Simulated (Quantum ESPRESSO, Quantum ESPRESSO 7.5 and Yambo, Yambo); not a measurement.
## Converging GW for SnS2 (Berndtite-2T) in Yambo

Aim: raise bands and screening cutoff together for SnS2 (Berndtite-2T) and follow gap.

Program: Quantum ESPRESSO 7.5 and Yambo 5.3.0. Level of theory: PBE and many-body steps on it, plane waves. Results are calculated unless marked as measured.

Report form: the programs' logs are mostly left out.

The database entry behind the starting cell differs from later determinations by our own check (c about 0.5 % short), so it need not match the best structure at ambient conditions.

### Step 1. The starting structure

It takes space group P-3m1 (No. 164, trigonal). The conventional cell has a = 3.639 Å, b = 3.639 Å, c = 5.868 Å, α = 90.00°, β = 90.00°, γ = 120.00°. Nearest to Sn lie 6 S at 2.56 Å. S has 3 Sn at 2.56 Å nearest. Farther neighbours and most contacts between anions are not listed.

The cell and positions come from the Crystallography Open Database and are kept as given unless a step says otherwise.

### Step 2. Empty states on the mesh, 6×6×4 mesh, 217 bands

This step: Quantum ESPRESSO 7.5; DFT, PBE, plane waves, norm-conserving pseudopotentials.

The sums over transitions need many empty states on a uniform mesh; this step solves for them.

pw.in

```
&control
  calculation = 'nscf'
  prefix = 'x'
  outdir = 'o'
  pseudo_dir = 'pseudo'
/
&system
  ibrav = 0
  nat = 3
  ntyp = 2
  ecutwfc = 84.0
  nbnd = 217
  force_symmorphic = .true.
/
&electrons
  conv_thr = 1e-9
  electron_maxstep = 80
  diago_full_acc = .true.
  diago_thr_init = 5e-6
/
ATOMIC_SPECIES
  Sn 118.71 Sn.upf
  S 32.06 S.upf
CELL_PARAMETERS angstrom
  3.6390000000 -0.0000000000 0.0000000000
  -1.8195000000 3.1514664444 0.0000000000
  0.0000000000 0.0000000000 5.8680000000
ATOMIC_POSITIONS crystal
  Sn 0.0000000000 0.0000000000 0.0000000000
  S 0.3333333333 0.6666666667 0.2500000000
  S 0.6666666667 0.3333333333 0.7500000000
K_POINTS automatic
  6 6 4 0 0 0
```

The run is started by

```console
> OMP_NUM_THREADS=1 mpirun -n 8 pw.x -nk 4 -in pw.in > pw.out
```

Run time: 40 s. Hardware: 8 MPI ranks of AMD EPYC 7R43, shared host; peak memory 0.93 GiB.

Numbers from this step:

| Quantity | Value |
| --- | --- |
| gap | 1.461 eV |
| k of the valence top | 0, 0, 0 |
| k of the conduction bottom | 0, -0.5, 0.25 |
| least direct gap | 1.946 eV |
| k points computed | 24 |
| lowest point of the top converged band, above the valence top | 109.4994 eV |

On this mesh the gap is 1.461 eV.

The density comes from a self-consistent run that is not shown.

### Step 3. Conversion and set-up

This step: Yambo 5.3.0; conversion and set-up on PBE, plane waves, norm-conserving pseudopotentials.

The states are converted to the many-body program's format and the q mesh is built.

The run is started by

```console
> (cd o/x.save; p2y > p2y.log; mv SAVE ../..); yambo > setup.log
```

### Step 4. 42 bands, 68 eV

G0W0 replaces the xc potential by the self-energy, built once from these orbitals. Only a window of levels is corrected, while the sums run over the empty bands that the input names.

This step: G0W0 on PBE, plane waves, norm-conserving pseudopotentials.

gw1.in

```
HF_and_locXC
gw0
dyson
ppa
em1d
rim_cut
RandQpts= 1000000
RandGvec= 1 RL
EXXRLvcs= 84 Ry
VXCRLvcs= 336 Ry
Chimod= "HARTREE"
% BndsRnXp
 1 | 42 |
%
NGsBlkXp= 5 Ry
% LongDrXp
 1 | 1 | 1 |
%
% GbndRnge
 1 | 42 |
%
DysSolver= "n"
ExtendOut
PPAPntXp= 27.21138 eV
% QPkrange
 1 | 1 | 16 | 19 |
 11 | 11 | 16 | 19 |
%
```

The run is started by

```console
> OMP_NUM_THREADS=1 mpirun -n 8 yambo -F gw1.in -J gw1 -C gw1 > gw1.log
```

This step gave:

```yaml
g0w0_gap_on_the_points_computed: 2.496 eV
starting_gap_on_the_mesh: 1.461 eV
k_of_the_valence_top: 0, 0, 0
k_of_the_conduction_bottom: 0, -0.5, 0.25
least_direct_g0w0_gap_on_the_computed_points: 2.992 eV
z_at_the_valence_top: 0.7769
z_at_the_conduction_bottom: 0.8047
```

The gap on the mesh goes from 1.46 eV to 2.50 eV, a correction of +1.04 eV.

### Step 5. 98 bands, 122.5 eV

gw2.in, as its differences from gw1.in of step 4:

```diff
@@ -12,5 +12,5 @@
 % BndsRnXp
- 1 | 42 |
+ 1 | 98 |
 %
-NGsBlkXp= 5 Ry
+NGsBlkXp= 9 Ry
 % LongDrXp
@@ -19,3 +19,3 @@
 % GbndRnge
- 1 | 42 |
+ 1 | 98 |
 %
```

The run is started by

```console
> OMP_NUM_THREADS=1 mpirun -n 8 yambo -F gw2.in -J gw2 -C gw2 > gw2.log
```

Numbers from this step:

| Property | Result |
| --- | --- |
| G0W0 gap on the points computed | 2.442 eV |
| starting gap on the mesh | 1.461 eV |
| k of the valence top | 0, 0, 0 |
| k of the conduction bottom | 0, -0.5, 0.25 |
| least direct G0W0 gap on the computed points | 2.895 eV |
| Z at the valence top | 0.7724 |
| Z at the conduction bottom | 0.8005 |

Against G0W0 in Yambo (6×6×4 mesh, 42 bands, screening to 68 eV, Godby-Needs plasmon pole), the gap moves by −0.054 eV.

### Step 6. 217 bands, 190.5 eV

gw3.in, as its differences from gw2.in of step 5:

```diff
@@ -12,5 +12,5 @@
 % BndsRnXp
- 1 | 98 |
+ 1 | 217 |
 %
-NGsBlkXp= 9 Ry
+NGsBlkXp= 14 Ry
 % LongDrXp
@@ -19,3 +19,3 @@
 % GbndRnge
- 1 | 98 |
+ 1 | 217 |
 %
```

The run is started by

```console
> OMP_NUM_THREADS=1 mpirun -n 8 yambo -F gw3.in -J gw3 -C gw3 > gw3.log
```

Numbers from this step:

* G0W0 gap on the points computed: 2.477 eV
* starting gap on the mesh: 1.461 eV
* k of the valence top: 0, 0, 0
* k of the conduction bottom: 0, -0.5, 0.25
* least direct G0W0 gap on the computed points: 2.907 eV

Against G0W0 in Yambo (6×6×4 mesh, 98 bands, screening to 122.5 eV, Godby-Needs plasmon pole), the gap moves by +0.035 eV.

### Step 7. The runs together

```
                run   mesh  bands  screening cutoff (eV)  DFT gap (eV)  gap on the mesh (eV)  direct (eV)
    42 bands, 68 eV  6×6×4     42                     68         1.461                 2.496        2.992
 98 bands, 122.5 eV  6×6×4     98                  122.5         1.461                 2.442        2.895
217 bands, 190.5 eV  6×6×4    217                  190.5         1.461                 2.477        2.907
```

### Step 8. Outcome

```
42 bands, 68 eV     : 2.496 eV
98 bands, 122.5 eV  : 2.442 eV
217 bands, 190.5 eV : 2.477 eV
known limits        : not at the basis limit; no spin-orbit coupling
```

**Reading.** From the first rung to the last the gap moves by −0.02 eV. The gap turns back along the series, so no limit is drawn from it. In the G0W0 runs levels were corrected at 2 k points alone, so a gap called «on the mesh» is the least over those, and an edge elsewhere would be missed. The many-body steps are scalar-relativistic: spin-orbit coupling is not in them.

[Paths, hosts, dates, memory and timing lines, banners, echoed tables and standing remarks are left out of the program output.]

[Logs are printed without paths, hosts, clocks, repeated set-up lines and the standing remarks that a program may print on its own settings, such as how far it seeks lower states.]

[Runs of the session that timed out or met a known fault of the program may be left out.]

[Hosts, paths, dates, database ids (printed as entryN), source tags and the programs' standing remarks are cut or masked in the printed files.]
